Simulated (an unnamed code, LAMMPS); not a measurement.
# Ionic liquid EMIM+ Cl- at 300 K (100 atoms) in motion

How do the atoms of ionic liquid EMIM+ Cl- at 300 K (100 atoms) move, and what local order do they keep?

Main program and level: unnamed code; Kohn-Sham DFT, RPBE+D4, PAW (set soft_2), plane waves.

## 1. Set-up

The cell holds 100 atoms: 30 C, 10 N, 55 H and 5 Cl. Cell: a = 10.099 Å, b = 10.099 Å, c = 10.099 Å, α = 90.0°, β = 90.0°, γ = 90.0°. 5 EMIM+, 5 Cl- placed at random, at 1.18 g/cm³; overlaps pushed apart, then 10 ps at 700 K with Joung-Cheatham ions (J. Phys. Chem. B 112, 9020 (2008)); MMFF94 bonds, angles, torsions, charges and radii (Halgren, J. Comput. Chem. 17, 490 (1996)) in harmonic and 12-6 forms; charges of ions scaled by 0.8. Snapshot after 30 ps at 300 K and fixed volume.

What the set-up can't give: The network of contacts between molecules at the start is that of the classical potential that made the cell. The density was typed from a rule of thumb and may lie off the real one at this temperature. The Brillouin zone is sampled at Γ only, in a cell whose shortest periodic width is 10 Å.

## 2. The classical run that made the cell

A classical potential makes the cell.

This step: classical MD, Joung-Cheatham ions (J. Phys. Chem. B 112, 9020 (2008)); MMFF94 bonds, angles, torsions, charges and radii (Halgren, J. Comput. Chem. 17, 490 (1996)) in harmonic and 12-6 forms; charges of ions scaled by 0.8 (LAMMPS 22 Jul 2025 - Update 4).

File in.lmp:

```
# ionic liquid EMIM+ Cl-
units real
atom_style full
boundary p p p
bond_style harmonic
angle_style harmonic
dihedral_style opls
improper_style harmonic
special_bonds lj 0 0 0.5 coul 0 0 0.75
read_data data.lmp
neigh_modify delay 0 every 1 check yes one 4000
comm_modify cutoff 12.0
timestep 0.5
thermo_style custom step time temp pe press density
thermo_modify norm yes
# push overlapping molecules apart
pair_style soft 2.6
pair_coeff * * 0.0
variable a equal ramp(1,60)
fix ad all adapt 1 pair soft a * * v_a
velocity all create 700 142149 mom yes dist gaussian
fix lim all nve/limit 0.03
fix lan all langevin 700 700 50 142150 zero yes
thermo 1000
run 3000 post no
unfix ad
pair_style lj/cut/coul/long 9.0
pair_modify mix arithmetic tail yes
pair_coeff 1 1 0.0678 3.3680   # C
pair_coeff 2 2 0.0721 3.1460   # N
pair_coeff 3 3 0.0678 3.5860   # C
pair_coeff 4 4 0.0678 3.3270   # C
pair_coeff 5 5 0.0216 2.5400   # H
pair_coeff 6 6 0.0128 4.8305   # Cl
# [... 18 lines left out ...]
compute msd all msd com yes
thermo 7500
fix md all nvt temp 300 300 100
run 30000 post no
print "== T300: mean square displacement over the hold $(c_msd[4]:%.2f) A^2"
unfix md
uncompute msd
write_dump all custom T300.dump id type xs ys zs modify sort id
```

Started as:

```bash
$ lmp -in in.lmp -log none -nocite
```

Numbers of over 12 decimals in the logs are rounded to 6 here.

What it wrote:

```text
LAMMPS (22 Jul 2025 - Update 4)
Reading data file ...
  orthogonal box = (0 0 0) to (10.09864 10.09864 10.09864)
  100 atoms
  orthogonal box = (0 0 0) to (10.09864 10.09864 10.09864)
  95 bonds
  165 angles
  145 dihedrals
  25 impropers
   Step          Time           Temp          PotEng         Press         Density
         0   0              700            0.27816311     3402.4207      1.1820006
      1000   500            533.42804      2.0273929      32455.862      1.1820006
      2000   1000           618.18568      1.8496943      36660.468      1.1820006
      3000   1500           532.07289      1.8602826      27581.12       1.1820006
WARNING: Bond/angle/dihedral extent > half of periodic box length
Loop on 1 MPI rank(s) for 3000 steps with 100 atoms
PPPM initialization ...
  G vector (1/distance) = 0.29628991
  grid = 6 6 6
  estimated relative force accuracy = 2.5059904e-05
[... 27 lines left out ...]
WARNING: Bond/angle/dihedral extent > half of periodic box length
Loop on 1 MPI rank(s) for 10000 steps with 100 atoms
WARNING: Bond/angle/dihedral extent > half of periodic box length
   Step          Time           Temp          PotEng         Press         Density
[... 4 lines left out ...]
WARNING: Bond/angle/dihedral extent > half of periodic box length
Loop on 1 MPI rank(s) for 5000 steps with 100 atoms
WARNING: Bond/angle/dihedral extent > half of periodic box length
   Step          Time           Temp          PotEng         Press         Density
[... 2 lines left out ...]
     30000   29000          323.40084     -2.1520361      8276.8423      1.1820006
     37500   36500          266.96394     -2.2838203      15974.971      1.1820006
     45000   44000          283.26826     -2.0385701      28347.073      1.1820006
     47000   46000          327.3392      -2.0981851      23401.196      1.1820006
Loop on 1 MPI rank(s) for 30000 steps with 100 atoms
== T300: mean square displacement over the hold 0.63 A^2
```

The input also reads data.lmp (atoms, bonds and types; not printed here).

## 3. Dynamics at 300 K

A Nosé–Hoover thermostat steers the temperature while disturbing the dynamics little. The time step is 0.5 fs, short enough for the stretching of bonds to hydrogen.

File input.yaml:

```yaml
crystal:
  lattice:
    - [10.09864, 0.0, 0.0]
    - [0.0, 10.09864, 0.0]
    - [0.0, 0.0, 10.09864]
  atoms:
    - { symbol: C, position: [0.67155, 0.71661, 0.96798] }
    - { symbol: C, position: [0.6467, 0.75054, 0.10987] }
    - { symbol: "N", position: [0.54337, 0.85121, 0.12239] }
    - { symbol: C, position: [0.56014, 0.9816, 0.08745] }
    - { symbol: C, position: [0.45106, 0.05256, 0.12727] }
    - { symbol: "N", position: [0.3653, 0.9615, 0.17579] }
    - { symbol: C, position: [0.22804, 0.97539, 0.21517] }
    - { symbol: C, position: [0.42598, 0.84486, 0.18288] }
    - { symbol: H, position: [0.76775, 0.65972, 0.95917] }
    - { symbol: H, position: [0.68651, 0.80277, 0.91175] }
    - { symbol: H, position: [0.59045, 0.66638, 0.9247] }
    - { symbol: H, position: [0.74142, 0.77231, 0.15944] }
    - { symbol: H, position: [0.60422, 0.66764, 0.16687] }
    - { symbol: H, position: [0.66211, 0.0276, 0.06817] }
    - { symbol: H, position: [0.4106, 0.15206, 0.12368] }
    - { symbol: H, position: [0.22273, 0.94077, 0.31943] }
    - { symbol: H, position: [0.16741, 0.91866, 0.13678] }
    - { symbol: H, position: [0.19908, 0.07415, 0.19875] }
    - { symbol: H, position: [0.38156, 0.75503, 0.2286] }
    - { symbol: C, position: [0.26557, 0.14142, 0.81128] }
    - { symbol: C, position: [0.26494, 0.28016, 0.85946] }
    - { symbol: "N", position: [0.14566, 0.34787, 0.82406] }
    - { symbol: C, position: [0.02981, 0.3625, 0.89923] }
    - { symbol: C, position: [0.94912, 0.44629, 0.82537] }
    - { symbol: "N", position: [0.00869, 0.46271, 0.70785] }
    - { symbol: C, position: [0.94483, 0.53805, 0.60355] }
    - { symbol: C, position: [0.12963, 0.41815, 0.71487] }
    - { symbol: H, position: [0.17889, 0.08602, 0.85477] }
    - { symbol: H, position: [0.35296, 0.09264, 0.84866] }
    - { symbol: H, position: [0.23971, 0.13403, 0.70539] }
    - { symbol: H, position: [0.34614, 0.33229, 0.81103] }
    - { symbol: H, position: [0.2746, 0.28747, 0.9657] }
    - { symbol: H, position: [0.01729, 0.30776, 0.99326] }
    - { symbol: H, position: [0.84207, 0.4502, 0.82531] }
    - { symbol: H, position: [0.83823, 0.53117, 0.61265] }
    - { symbol: H, position: [0.97174, 0.48975, 0.51418] }
    - { symbol: H, position: [0.98152, 0.64478, 0.607] }
    - { symbol: H, position: [0.20627, 0.44137, 0.65091] }
    - { symbol: C, position: [0.5588, 0.49763, 0.63808] }
    - { symbol: C, position: [0.53688, 0.36063, 0.59422] }
    - { symbol: "N", position: [0.65331, 0.29984, 0.54029] }
    - { symbol: C, position: [0.75195, 0.24926, 0.61092] }
    - { symbol: C, position: [0.84673, 0.20233, 0.52401] }
    - { symbol: "N", position: [0.78854, 0.22228, 0.39806] }
    - { symbol: C, position: [0.85484, 0.18555, 0.26832] }
    - { symbol: C, position: [0.67135, 0.27853, 0.41295] }
    - { symbol: H, position: [0.63872, 0.5005, 0.7139] }
    - { symbol: H, position: [0.46982, 0.53609, 0.67692] }
    - { symbol: H, position: [0.5987, 0.56263, 0.56014] }
    - { symbol: H, position: [0.44982, 0.36391, 0.52756] }
    - { symbol: H, position: [0.52255, 0.29405, 0.67371] }
    - { symbol: H, position: [0.73429, 0.24376, 0.70985] }
    - { symbol: H, position: [0.93636, 0.15692, 0.54005] }
    - { symbol: H, position: [0.76825, 0.14322, 0.21156] }
    - { symbol: H, position: [0.92955, 0.10724, 0.28707] }
    - { symbol: H, position: [0.90018, 0.27291, 0.22499] }
    - { symbol: H, position: [0.60713, 0.2986, 0.33125] }
    - { symbol: C, position: [0.2895, 0.81421, 0.85376] }
    - { symbol: C, position: [0.23793, 0.67511, 0.8533] }
    - { symbol: "N", position: [0.23585, 0.61737, 0.98393] }
    - { symbol: C, position: [0.13297, 0.62379, 0.07427] }
    - { symbol: C, position: [0.17149, 0.54766, 0.17363] }
    - { symbol: "N", position: [0.30028, 0.50565, 0.15674] }
    - { symbol: C, position: [0.37978, 0.43861, 0.25443] }
    - { symbol: C, position: [0.33978, 0.55124, 0.04061] }
    - { symbol: H, position: [0.22434, 0.8666, 0.91968] }
    - { symbol: H, position: [0.29377, 0.85793, 0.7516] }
    - { symbol: H, position: [0.38898, 0.8042, 0.88434] }
    - { symbol: H, position: [0.30223, 0.61154, 0.80328] }
    - { symbol: H, position: [0.14016, 0.6623, 0.81737] }
    - { symbol: H, position: [0.03747, 0.67015, 0.05273] }
    - { symbol: H, position: [0.13544, 0.52014, 0.26702] }
    - { symbol: H, position: [0.37204, 0.33324, 0.22574] }
    - { symbol: H, position: [0.33798, 0.45526, 0.34527] }
    - { symbol: H, position: [0.47154, 0.4857, 0.24293] }
    - { symbol: H, position: [0.43687, 0.54582, 0.99803] }
    - { symbol: C, position: [0.4743, 0.96426, 0.54777] }
    - { symbol: C, position: [0.55937, 0.86869, 0.61685] }
    [... 16 atom lines left out ...]
    - { symbol: H, position: [0.79182, 0.93893, 0.74338] }
    - { symbol: Cl, position: [0.92098, 0.97586, 0.98011] }
    - { symbol: Cl, position: [0.81565, 0.52421, 0.25688] }
    - { symbol: Cl, position: [0.60124, 0.31221, 0.96757] }
    - { symbol: Cl, position: [0.27451, 0.67981, 0.49133] }
    - { symbol: Cl, position: [0.19001, 0.24614, 0.45648] }
kpoints:
  mp_grid: { grid: [1, 1, 1] }
hamiltonian:
  xc: rpbe
  dispersion: d4
scf:
  occupations: { method: fixed }
output:
  forces: true
md:
  timestep: 0.5
  n_steps: 400
  ensemble: nvt_nose_hoover
  temperature: 300
  initial_velocities: maxwell_boltzmann
  seed: 1502
```

Started as:

```bash
$ dft run input.yaml --threads 4 --pin off --max-ram 8192MiB --backend cpu --events-out ev --progress --plain --runs-dir out
```

What it wrote:

```text
Warning: md: disabling space-group detection — thermal motion breaks the input geometry's symmetry, so no spatial operation reduces the k-mesh or symmetrises the density; time reversal is kept, so that k and −k are solved as one point where they differ and the mesh holds both, and exact exchange and, on two spinor components, a DFT+U term hold to it where the run has them: [...]
Engine: dft, aarch64-unknown-linux-gnu
Pseudopotentials: kind: paw
Pseudopotential: C, paw, valence charge 4, recommended cutoff 420 eV (normal), C.paw
Pseudopotential: N, paw, valence charge 5, recommended cutoff 420 eV (normal), N.paw
Pseudopotential: H, paw, valence charge 1, recommended cutoff 420 eV (normal), H.paw
Pseudopotential: Cl, paw, valence charge 7, recommended cutoff 420 eV (normal), Cl.paw
[... 5 lines on functional and potentials left out ...]
Crystal: 100 atoms, lattice volume = 1029.885 Å³
Basis set: ecut = 420 eV, 20005 PW (Γ), exchange–correlation on 144×144×144 points (8 copies of the dense FFT grid, shifted against one another)
Bands: 230, of which v1, the nominal top of the filled ones, is band 130 counted from 1 (129 counted from 0)
Symmetry: 1 space group operations
k-points: 1
[... 12 lines on functional and potentials left out ...]
Initial density: superposition of atomic densities (neutral atoms: chi_scale 0, normalization atom), corrected by the library's trained network
Initial wavefunctions: pseudopotential atomic-orbital guess
Functional: x = rpbe, c = pbe(β = 0.066725)
SCF iter   1: F=—  HF=-17742.251962 eV  |F-HF|=—  |Δ(HF+E_count)|=         —  Δρ=7.68e-3  dr2=8.24e-1  ethr=1.77e-3  ⟨swp⟩=5.0  Hψ=744  notcnv=0  defer=97
preconditioner: auto → Resta (q_TF=auto, 2.169 Å⁻¹)  ε∞=2.4  [insulator: Δε(μ)=2.963 eV  Ē_g=15.573 eV  n_scr=178 (ndim 8)  ℏωp=18.3 eV  f_vac=0.132  ε∞_Penn≈2.4]
SCF iter   2: F=—  HF=-17742.089105 eV  |F-HF|=—  |Δ(HF+E_count)|=   1.63e-1  Δρ=3.31e-3  dr2=1.24e-1  ethr=3.17e-4  ⟨swp⟩=2.0  Hψ=337  notcnv=0  defer=97
SCF iter   3: F=—  HF=-17742.089648 eV  |F-HF|=—  |Δ(HF+E_count)|=   5.43e-4  Δρ=1.47e-3  dr2=2.78e-2  ethr=4.77e-5  ⟨swp⟩=2.0  Hψ=254  notcnv=0  defer=34
automatic band count: iteration 3 solves 166 bands in place of 230: the levels show a gap, and the empty bands left out lie too high to hold charge; the band table lists the bands solved (type scf.n_extra_bands for more)
SCF iter   4: F=—  HF=-17742.091408 eV  |F-HF|=—  |Δ(HF+E_count)|=   1.76e-3  Δρ=5.39e-4  dr2=3.78e-3  ethr=1.07e-5  ⟨swp⟩=3.0  Hψ=307  notcnv=0  defer=34
SCF iter   5: F=—  HF=-17742.091601 eV  |F-HF|=—  |Δ(HF+E_count)|=   1.93e-4  Δρ=1.87e-4  dr2=3.61e-4  ethr=1.45e-6  ⟨swp⟩=2.0  Hψ=268  notcnv=0  defer=34
SCF iter   6: F=—  HF=-17742.091798 eV  |F-HF|=—  |Δ(HF+E_count)|=   1.97e-4  Δρ=1.01e-4  dr2=1.19e-4  ethr=1.39e-7  ⟨swp⟩=2.0  Hψ=266  notcnv=0  defer=34
SCF iter   7: F=—  HF=-17742.091804 eV  |F-HF|=—  |Δ(HF+E_count)|=   5.87e-6  Δρ=2.18e-5  dr2=4.78e-6  ethr=4.56e-8  ⟨swp⟩=2.0  Hψ=266  notcnv=0  defer=27
SCF iter   8: F=—  HF=-17742.092844 eV  |F-HF|=—  |Δ(HF+E_count)|=   1.04e-3  Δρ=9.44e-6  dr2=1.08e-6  ethr=1.84e-9  ⟨swp⟩=2.0  Hψ=269  notcnv=0  defer=27
SCF iter   9: F=-17742.092845 eV  HF=-17742.092844 eV  |F-HF|=9.32e-8  |Δ(HF+E_count)|=   5.38e-7  Δρ=2.56e-6  dr2=7.32e-8  ethr=3.85e-11  ⟨swp⟩=3.0  Hψ=695  notcnv=0
SCF 1 converged in 9 iterations: F = -17742.092845 eV  dr2 = 7.32e-8
[... from here on, the SCF cycles and remarks between the steps are left out, and one step in 2 is shown ...]
md step     0: t =     0.00 fs  T =   300.0 K  F+E_penalty+E_count = -17742.09284455 eV  E_kin = 3.839022 eV  conserved = -17738.25382258 eV  (9 SCF iters)
md step     1: t =     0.50 fs  T =   308.0 K  F+E_penalty+E_count = -17742.19727538 eV  E_kin = 3.941988 eV  conserved = -17738.25528671 eV  (8 SCF iters, 3 dispersion substeps)
[...]
md step    11: t =     5.50 fs  T =   367.9 K  F+E_penalty+E_count = -17742.96726186 eV  E_kin = 4.707708 eV  conserved = -17738.25773717 eV  (4 SCF iters, 3 dispersion substeps)
md step    13: t =     6.50 fs  T =   385.4 K  F+E_penalty+E_count = -17743.19506057 eV  E_kin = 4.931613 eV  conserved = -17738.26064139 eV  (4 SCF iters, 3 dispersion substeps)
md step    15: t =     7.50 fs  T =   399.4 K  F+E_penalty+E_count = -17743.37822704 eV  E_kin = 5.110416 eV  conserved = -17738.26368518 eV  (3 SCF iters, 3 dispersion substeps)
md step    17: t =     8.50 fs  T =   395.8 K  F+E_penalty+E_count = -17743.33452546 eV  E_kin = 5.064691 eV  conserved = -17738.26403737 eV  (4 SCF iters, 3 dispersion substeps)
md step    19: t =     9.50 fs  T =   375.1 K  F+E_penalty+E_count = -17743.06673066 eV  E_kin = 4.799507 eV  conserved = -17738.25949994 eV  (4 SCF iters, 3 dispersion substeps)
md step    21: t =    10.50 fs  T =   358.3 K  F+E_penalty+E_count = -17742.85039621 eV  E_kin = 4.585137 eV  conserved = -17738.25547230 eV  (4 SCF iters, 3 dispersion substeps)
md step    23: t =    11.50 fs  T =   363.4 K  F+E_penalty+E_count = -17742.92057582 eV  E_kin = 4.650548 eV  conserved = -17738.25802383 eV  (4 SCF iters, 3 dispersion substeps)
md step    25: t =    12.50 fs  T =   380.1 K  F+E_penalty+E_count = -17743.14204926 eV  E_kin = 4.864126 eV  conserved = -17738.26341728 eV  (4 SCF iters, 3 dispersion substeps)
md step    27: t =    13.50 fs  T =   385.2 K  F+E_penalty+E_count = -17743.21024927 eV  E_kin = 4.928759 eV  conserved = -17738.26414137 eV  (4 SCF iters, 3 dispersion substeps)
[...]
md step   393: t =   196.50 fs  T =   290.7 K  F+E_penalty+E_count = -17743.27153253 eV  E_kin = 3.720193 eV  conserved = -17738.26234340 eV  (4 SCF iters, 3 dispersion substeps)
md step   395: t =   197.50 fs  T =   287.2 K  F+E_penalty+E_count = -17743.23020150 eV  E_kin = 3.675591 eV  conserved = -17738.26152498 eV  (4 SCF iters, 3 dispersion substeps)
md step   397: t =   198.50 fs  T =   294.2 K  F+E_penalty+E_count = -17743.32453721 eV  E_kin = 3.765068 eV  conserved = -17738.26232455 eV  (4 SCF iters, 3 dispersion substeps)
md step   399: t =   199.50 fs  T =   308.0 K  F+E_penalty+E_count = -17743.50711013 eV  E_kin = 3.940911 eV  conserved = -17738.26488087 eV  (4 SCF iters, 3 dispersion substeps)
md step   400: t =   200.00 fs  T =   313.9 K  F+E_penalty+E_count = -17743.58621721 eV  E_kin = 4.016673 eV  conserved = -17738.26607332 eV  (8 SCF iters, 3 dispersion substeps)
SCF converged after 8 iterations
Free energy (F): -17743.586217 eV
Harris-Foulkes:  -17743.586217 eV  (|F-HF|=4.23e-9)
Internal energy: -17743.586217 eV  (E = F + TS)
E sigma→0 (E₀):  -17743.586217 eV
Fermi energy:    0.852266 eV
--- Per-component energies (eV) ---
  E_band       = -1840.984199
  E_kinetic    = 5608.397132
  E_local      = -16065.834838  (includes V_loc(G=0)·N_el)
  E_nonlocal   = 1478.800401
  E_hartree    = 5663.423627
  E_xc         = -3077.265875
  E_vxc        = -3787.143537  (∫ρ·V_xc dr)
  E_paw        = -7647.398567  (= ΣΔE_a)
  E_vpaw       = -401.977992  (= ΣTr[D̂ρ^β])
  E_aug_tail   = -0.073479  (compensation charges beyond the density's cutoff)
  E_ewald      = -3688.618558
  E_disp       = -14.179088  (pairwise vdW)
  E_core_change = -0.836971  (= ΣΔE_core)
  E_smearing   = -0.000000  (= −TS)
  E_closure    = -0.000000  (closes the sum)
  Σ components = -17743.586217   (vs F -17743.586217, Δ=0.00e0)
--- Forces (eV/Å), atoms counted from 1 ---
  atom   1  C     -1.19439838     1.44058748     0.28476931
  atom   2  C      0.68738231     0.85774223    -0.60622481
  atom   3  N     -0.38378640     0.02931295     0.35188640
  atom   4  C     -1.59866157    -2.03569151     0.04934169
  atom   5  C      0.81566981     1.86222153     0.57361449
  atom   6  N      0.81208948    -1.02115784    -1.22985937
  atom   7  C      0.66406734    -0.88948624     2.31596614
  atom   8  C     -0.16387161     0.20497967     1.12715899
  atom   9  H      0.84593433    -1.41738184    -0.02140783
  atom  10  H     -0.16950060    -0.28107338     0.54532574
  atom  11  H      0.24647244     0.00537618     0.33857893
  atom  12  H      0.10849097     0.00199842    -0.18793505
  atom  13  H     -0.46616901     0.22562756    -0.29543945
  atom  14  H      0.78238647     0.10970083    -0.26123127
[...]
atom  99  Cl    -0.02218977    -0.13831799    -0.32497396
  atom 100  Cl    -0.36734961     0.38157219    -0.22363732
  max |Σ_I F_I| component: 4.08e-5 eV/Å
--- MD trajectory: 400 steps, t = 0.0 → 200.0 fs ---
  final state: T = 313.9 K   F+E_penalty+E_count = -17743.58621721 eV   E_kin = 4.016673 eV
  conserved energy: peak-to-peak 1.358e-2 eV (1.358e-4 eV/atom) over 200.0 fs
```

Run time: 53 min. Hardware: 4 threads of Arm Neoverse N1, shared host; peak memory 0.99 GiB; 3.4 h of CPU time.

The program notes that it switched symmetry off.

The trajectory, sampled:

```tsv
time (fs)	T (K)	potential (meV/atom)	conserved (meV/atom)
0.0	300	0.0	0.00
13.5	385	-11.2	-0.10
26.5	331	-4.7	-0.04
40.0	384	-12.3	-0.11
53.5	362	-10.5	-0.05
66.5	373	-13.5	-0.08
80.0	307	-6.7	-0.05
93.5	335	-11.9	-0.08
106.5	326	-12.0	-0.12
120.0	290	-8.3	-0.05
133.5	322	-13.2	-0.12
146.5	313	-12.6	-0.09
160.0	338	-16.3	-0.11
173.5	333	-16.2	-0.09
186.5	320	-15.1	-0.09
200.0	314	-14.9	-0.12
```

Mean square displacement from the first frame to the last: C 0.22 Å², N 0.13 Å², H 0.97 Å², Cl 0.31 Å².

Mean square displacement against time lag:

```tsv
time lag (fs)	C (Å²)	Cl (Å²)	H (Å²)	N (Å²)
0.5	1.8e-5	5.5e-6	2.1e-4	1.6e-5
4.5	0.00140	4.4e-4	0.0137	0.00120
8.5	0.00432	0.00153	0.0347	0.00377
12.5	0.00789	0.00326	0.0576	0.00678
17.0	0.0117	0.00593	0.0789	0.00996
21.0	0.0147	0.00894	0.0895	0.0126
25.0	0.0176	0.0126	0.107	0.0153
29.5	0.0212	0.0174	0.131	0.0186
33.5	0.0246	0.0223	0.156	0.0213
37.5	0.0281	0.0277	0.183	0.0236
41.5	0.0316	0.0336	0.204	0.0255
46.0	0.0357	0.0409	0.231	0.0274
50.0	0.0395	0.0478	0.259	0.0294
54.0	0.0435	0.0553	0.287	0.0319
58.5	0.0482	0.0641	0.322	0.0352
62.5	0.0525	0.0722	0.348	0.0384
66.5	0.0573	0.0806	0.373	0.0418
70.5	0.0625	0.0890	0.399	0.0455
75.0	0.0686	0.0988	0.427	0.0499
79.0	0.0740	0.108	0.454	0.0534
83.0	0.0789	0.116	0.479	0.0564
87.5	0.0839	0.127	0.503	0.0589
91.5	0.0882	0.136	0.526	0.0609
95.5	0.0926	0.145	0.549	0.0628
100.0	0.0981	0.155	0.577	0.0652
```

The drift taken off is the plain mean over atoms, not the centre of mass, so with hydrogen in the cell the heavy atoms' values at short lags are too large.

Over the second half of 200 fs the temperature averages 314 K with swings of 14 K r.m.s. The conserved energy stays within 0.14 meV/atom, peak to peak. From first frame to last H has the largest mean square displacement, 0.97 Å² at the end; the farthest move is 2.32 Å. The run spans 0.20 ps, too short for its means to be equilibrium values.

[end of part 1 of 3]

[Logs are printed without paths, hosts, clocks, repeated set-up lines and the standing remarks that a program may print on its own settings, such as how far it seeks lower states.]

[Hosts, paths, dates, database ids (printed as entryN), source tags and the programs' standing remarks are cut or masked in the printed files.]

[The MMFF94 radii named for the starting cell were scaled by 0.96; in molecules described by MMFF94, hydrogen bound to N, O or S took a small fixed 12-6 site in their place.]
